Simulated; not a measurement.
**H (I4/mmm, 2 atoms in the cell): from the cell to its phonons**

Wanted: vibrations and spectra of H (I4/mmm, 2 atoms in the cell); the cell is already relaxed. After the zone centre comes a 4×4×4 q mesh on a 8×8×8 k mesh.

Method: DFT PBEsol+D4, scalar-relativistic, plane waves, PAW.

### 1. The starting structure

Symmetry: I4/mmm, No. 139, tetragonal system. Conventional cell: a = 3.303 Å, b = 3.303 Å, c = 4.278 Å, α = 90.00°, β = 90.00°, γ = 90.00°. Nearest to H lie 1 H at 0.76 Å.

### 2. Zone-centre response

The cell comes from relaxations at this level that are not shown. The zone centre comes first: it holds the modes that light can see, as far as symmetry allows. The response to a homogeneous field gives the Born charges and the dielectric tensor, and its change with displacement the Raman tensors.

File input.yaml:

```yaml
crystal:
  lattice:
    - [-1.6514202762, 1.6514202762, 2.139234935]
    - [1.6514202762, -1.6514202762, 2.139234935]
    - [1.6514202762, 1.6514202762, -2.139234935]
  atoms:
    - { symbol: H, position: [0.911219418, 0.911219418, 0.0] }
    - { symbol: H, position: [0.088780582, 0.088780582, 0.0] }
kpoints:
  mp_grid: { grid: [8, 8, 8] }
hamiltonian:
  xc: pbesol
  dispersion: d4
scf:
  occupations: { method: fixed }
output:
  eigenvalues: true
phonons:
  method: dfpt
  dielectric: true
  rigid_motions: translations
  raman: true
```

On the command line:

```bash
> dft run input.yaml --threads 4 --pin off --max-ram 7168MiB --backend cpu --events-out ev --progress --plain --runs-dir out
```

Numbers of over 12 decimals in the logs are rounded to 6 here.

What it wrote:

```text
Engine: dft, aarch64-unknown-linux-gnu
Pseudopotentials: kind: paw
Pseudopotential: H, paw, valence charge 1, recommended cutoff 420 eV (normal), H.paw
Functional definition: PBEsol
  exchange = pbesol_x
  correlation = pbesol_c
Crystal: 2 atoms, lattice volume = 23.336 Å³
Basis set: ecut = 420 eV, 483 PW (Γ), exchange–correlation on 48×48×48 points (8 copies of the dense FFT grid, shifted against one another)
Bands: 5, of which v1, the nominal top of the filled ones, is band 1 counted from 1 (0 counted from 0)
Symmetry: 16 space group operations
k-points: 150 of 512 (irreducible under 2 space group operations, time reversal used)
Non-local potential: H, projectors of the file, l = 0: 2, l = 1: 1
PAW form: soft (Blöchl's): semilocal exchange-correlation on the pseudo side does not see the compensation charge
PAW one-centre angular grid: H, 110 points (default); XC on 64 Gauss nodes
Initial density: superposition of atomic densities (neutral atoms: chi_scale 0, normalization atom), corrected by the library's trained network
Initial wavefunctions: pseudopotential atomic-orbital guess
Functional: x = pbesol(κ = 0.804, μ = 0.123457), c = pbesol(β = 0.046)
SCF iter   1: F=—  HF=-31.250744 eV  |F-HF|=—  |Δ(HF+E_count)|=         —  Δρ=3.29e-3  dr2=1.70e-3  ethr=1.77e-3  ⟨swp⟩=3.2  Hψ=5475  notcnv=0  defer=284
preconditioner: auto → none  [insulator: Δε(μ)=8.597 eV  Ē_g=16.522 eV  n_scr=0 (ndim 8)  ℏωp=10.9 eV  f_vac=0.002  ε∞_Penn≈1.4]
SCF iter   2: F=—  HF=-31.250695 eV  |F-HF|=—  |Δ(HF+E_count)|=   4.94e-5  Δρ=1.18e-3  dr2=1.99e-4  ethr=8.48e-5  ⟨swp⟩=2.0  Hψ=2149  notcnv=0  defer=290
SCF iter   3: F=—  HF=-31.250780 eV  |F-HF|=—  |Δ(HF+E_count)|=   8.48e-5  Δρ=1.08e-4  dr2=9.53e-7  ethr=9.96e-6  ⟨swp⟩=3.0  Hψ=1203  notcnv=0  defer=297
SCF iter   4: F=—  HF=-31.250785 eV  |F-HF|=—  |Δ(HF+E_count)|=   5.51e-6  Δρ=1.47e-5  dr2=3.63e-8  ethr=4.76e-8  ⟨swp⟩=2.0  Hψ=902  notcnv=0
SCF iter   5: F=—  HF=-31.250785 eV  |F-HF|=—  |Δ(HF+E_count)|=   4.53e-9  Δρ=1.10e-6  dr2=2.41e-10  ethr=1.82e-9  ⟨swp⟩=2.0  Hψ=893  notcnv=0
SCF iter   6: F=-31.250785 eV  HF=-31.250785 eV  |F-HF|=9.24e-14  |Δ(HF+E_count)|=  1.55e-10  Δρ=9.56e-8  dr2=1.19e-12  ethr=5.00e-12  ⟨swp⟩=6.5  Hψ=3569  notcnv=0
SCF 1 converged in 6 iterations: F = -31.250785 eV  dr2 = 1.19e-12
  greatest PAW one-centre occupation: 0.364 electrons in one spin orbital (limit 2), on the H atom at site 1 (counted from 0), in its partial waves of l = 0
NSCF: frozen V_eff on 2 k-points
DFPT response loops at Γ: preconditioner auto → none (the input reference at scf.mixing.eps_inf says where Resta's filter doesn't serve); β = 0.50; Broyden in place of MSR1
── the response to a field inside a basis, on 8×8×8 k-points: an SCF that follows is theirs, and a resumed run solves both again ──
Bands: 2, of which v1, the nominal top of the filled ones, is band 1 counted from 1 (0 counted from 0)
k-points: 56 of 512
Initial density: handed on by an earlier stage of this run
Initial wavefunctions: pseudopotential atomic-orbital guess (no wavefunctions were taken with the density)
Eigensolver: Dense (56 Hₖ)
SCF iter   1: F=—  HF=-31.252266 eV  |F-HF|=—  |Δ(HF+E_count)|=         —  Δρ=3.94e-4  dr2=5.13e-6  ethr=1.00e-1
preconditioner: auto → none  [insulator: Δε(μ)=8.882 eV  Ē_g=11.169 eV  n_scr=0 (ndim 8)  ℏωp=10.9 eV  f_vac=0.003  ε∞_Penn≈1.9]
SCF iter   2: F=—  HF=-31.252275 eV  |F-HF|=—  |Δ(HF+E_count)|=   8.21e-6  Δρ=1.95e-4  dr2=1.14e-6  ethr=2.57e-7
SCF iter   3: F=—  HF=-31.252278 eV  |F-HF|=—  |Δ(HF+E_count)|=   3.15e-6  Δρ=1.12e-5  dr2=4.80e-9  ethr=5.68e-8
SCF iter   4: F=-31.252278 eV  HF=-31.252278 eV  |F-HF|=1.11e-11  |Δ(HF+E_count)|=   1.47e-8  Δρ=2.24e-7  dr2=3.91e-12  ethr=2.40e-10
SCF 1 converged in 4 iterations: F = -31.252278 eV  dr2 = 3.91e-12
DFPT response loops at Γ: mixed as the last ones told, above
DFPT response loops at Γ: mixed as the last ones told, above
DFPT response loops at Γ: mixed as the last ones told, above
SCF converged after 6 iterations
Free energy (F): -31.250785 eV
Harris-Foulkes:  -31.250785 eV  (|F-HF|=9.24e-14)
Internal energy: -31.250785 eV  (E = F + TS)
E sigma→0 (E₀):  -31.250785 eV
Fermi energy:    -7.718276 eV
--- Per-component energies (eV) ---
  E_band       = -17.188507
  E_kinetic    = 26.315506
  E_local      = -43.259458  (includes V_loc(G=0)·N_el)
  E_nonlocal   = 3.257290
  E_hartree    = 9.917864
  E_xc         = -16.989234
  E_vxc        = -22.016896  (∫ρ·V_xc dr)
  E_paw        = -1.044241  (= ΣΔE_a)
  E_vpaw       = -1.318273  (= ΣTr[D̂ρ^β])
  E_aug_tail   = -0.002407  (compensation charges beyond the density's cutoff)
  E_ewald      = -9.426531
  E_disp       = -0.019573  (pairwise vdW)
  E_smearing   = -0.000000  (= −TS)
  E_closure    = -0.000000  (closes the sum)
  Σ components = -31.250785   (vs F -31.250785, Δ=0.00e0)
--- Band table (eV; the first three rows and the last of 150) ---
  k-point 0: bands = ["-10.1682", "5.8713", "9.1339", "15.5928", "15.5928"]
  k-point 1: bands = ["-9.9307", "5.2974", "8.4241", "14.0507", "15.3391"]
  k-point 2: bands = ["-9.3009", "4.1847", "7.1687", "12.1813", "12.4517"]
  k-point 149: bands = ["-7.7183", "1.6248", "7.4994", "8.7106", "8.7106"]
--- Phonons (Γ-DFPT): 2 representative perturbations + reference, on 150 of 512 k-points (Σ response iterations 8) ---
  k mesh reduced under 2 symmetry operations, with k and −k counted as one. Each operation leaves every solved perturbation unchanged. A smaller set is not considered because the run solves the response to a homogeneous field
  ASR residual: 5.958e-5 → 0.000e0 eV/Å²; symmetrization residual: 6.579e-8 eV/Å²
  pairwise dispersion correction: d4 (s6 = 1.0, s8 = 1.71885698, s9 = 1.0, a1 = 0.47901421, a2_bohr = 5.96771589), with the weights of each atom's references fixed at the reference crystal's, and the forces and stress that the weights' published response gives there kept as a pressure on the atom's counted neighbours (hamiltonian.dispersion)
  ASR residual per site (eV/Å²): 5.96e-5 5.96e-5
  Γ frequencies (cm⁻¹): 0.00 0.00 0.00 172.06 172.06 4215.05
  ε∞ (high-frequency dielectric tensor):
        1.497979    -0.000000     0.000000
        0.000000     1.497979     0.000000
        0.000000     0.000000     1.706247
  ε⁰ (static dielectric tensor: ions relaxed, cell fixed):
        1.497979    -0.000000     0.000000
        0.000000     1.497979     0.000000
        0.000000     0.000000     1.706247
  ε⁰ − ε∞ (ionic part):
        0.000000     0.000000     0.000000
        0.000000     0.000000     0.000000
        0.000000     0.000000     0.000000
  softest optical mode at Γ: 172.06 cm⁻¹; the repairs (sum rule, projections) moved no ω² at Γ by more than (4.02 cm⁻¹)²
  Born effective charges Z* (e; rows j = field, columns β = displacement):
    site 0:
         0.00000    0.00000    0.00000
         0.00000    0.00000    0.00000
         0.00000    0.00000    0.00000
    site 1:
         0.00000    0.00000    0.00000
         0.00000    0.00000    0.00000
         0.00000    0.00000    0.00000
  Z* charge neutrality: 1.682e-5 e pre-enforcement
  k-mesh period / interband length: 25.3 Å / 0.75 Å = 33.78 at k = (0.0000, -0.5000, 0.0000), direct gap 9.445 eV — 14 or more, which is no proof of convergence
  Raman tensors (in the event stream and the table raman_tensors.tsv): an entry may err by 1.1e-2 Å², one of the second-order susceptibility by 7.9e-21 pm/V (basis, points and sum rule); their sum over the sites missed zero by 8.882e-16 Å² ahead of its enforcement
  optical modes at Γ without the LO–TO term, one row a degenerate level:
      ω (cm⁻¹)  modes    IR ((D/Å)²/amu)  static Raman (Å⁴/amu)  depolarisation
        172.06      2             0.0000                33.5703           0.750
       4215.05      1             0.0000               401.9164           0.037
  optical modes at Γ + LO–TO along q̂ = [1.0000, 0.0000, 0.0000]:
      ω (cm⁻¹)  modes    IR ((D/Å)²/amu)  static Raman (Å⁴/amu)  depolarisation
        172.06      2             0.0000                33.5703           0.750
       4215.05      1             0.0000               401.9164           0.037
  optical modes at Γ + LO–TO along q̂ = [0.0000, 1.0000, 0.0000]:
      ω (cm⁻¹)  modes    IR ((D/Å)²/amu)  static Raman (Å⁴/amu)  depolarisation
        172.06      2             0.0000                33.5703           0.750
       4215.05      1             0.0000               401.9164           0.037
  optical modes at Γ + LO–TO along q̂ = [0.0000, 0.0000, 1.0000]:
      ω (cm⁻¹)  modes    IR ((D/Å)²/amu)  static Raman (Å⁴/amu)  depolarisation
        172.06      2             0.0000                33.5703           0.750
       4215.05      1             0.0000               401.9164           0.037
```

Wall time 20 s (4 threads of Arm Neoverse N1, shared host); peak memory 0.42 GiB.

Numbers from this step:

| Property | Result |
| --- | --- |
| gap on the k-mesh | 8.645 eV |
| volume per atom | 11.67 Å³ |
| sum-rule residual before enforcement | 5.96e-5 eV/Å² |
| miss of the charge sum rule | 1.68e-5 e |
| point group | 4/mmm |
| highest optical mode at the zone centre (no LO-TO term) | 4215 cm⁻¹ |
| lowest optical zone-centre mode | 172.1 cm⁻¹ |
| mean high-frequency dielectric constant | 1.567 |
| largest Born charge (third of the trace) | 0 e |
| mean static dielectric constant | 1.567 |
| top of the zone-centre spectrum with the field | 4215 cm⁻¹ |

Patterns of degenerate modes are one choice out of their space. Modes at Γ:

| mode | frequency (cm⁻¹) | symmetry |
| --- | --- | --- |
| 1 | 0.0 | acoustic |
| 2 | 0.0 | acoustic |
| 3 | 0.0 | acoustic |
| 4 | 172.1 | Eg |
| 5 | 172.1 | Eg |
| 6 | 4215.1 | A1g |

Displacements in mode 4 (172.1 cm⁻¹), the largest set to 1:
```
H1   1.00  0.00  0.00
H2  -1.00  0.00  0.00
```

Displacements in mode 6 (4215.1 cm⁻¹), the largest set to 1:
```
H1   0.00  0.00  1.00
H2   0.00  0.00 -1.00
```

Optical modes at the zone centre, without and with the macroscopic field of the longitudinal modes; each column is sorted by frequency, so a row need not hold one and the same mode. Modes with and without the field, by row:

| rank among optical modes | no field (cm⁻¹) | q along (1, 0, 0) (cm⁻¹) |
| --- | --- | --- |
| 1 | 172.1 | 172.1 |
| 2 | 172.1 | 172.1 |
| 3 | 4215 | 4215 |

The Born charge (rows field, columns displacement) vanishes on all sites.

High-frequency dielectric tensor:

```
1.50 0.00 0.00
0.00 1.50 0.00
0.00 0.00 1.71
```

Static dielectric tensor (ions relaxed, fixed cell):

```
1.50 0.00 0.00
0.00 1.50 0.00
0.00 0.00 1.71
```

Activity x (w_L - w)^4 (n + 1)/w, 532 nm, 300 K; modes without the macroscopic field alone. Raman lines, with heights relative to the strongest:

```
position (cm⁻¹)  label  relative intensity
            172     Eg                 100
           4215    A1g                  10
```

Before it was imposed, the acoustic sum rule was missed by 6.0e-5 eV/Å² and the charge sum rule by 1.7e-5 e. Small misses are needed for a sound result but don't prove that mesh and cutoff are converged. The lowest optical mode is real, 172 cm⁻¹.

[end of part 1 of 2]

[Logs are printed without paths, hosts, clocks, repeated set-up lines and the standing remarks that a program may print on its own settings, such as how far it seeks lower states.]

[Hosts, paths, dates, database ids (printed as entryN), source tags and the programs' standing remarks are cut or masked in the printed files.]
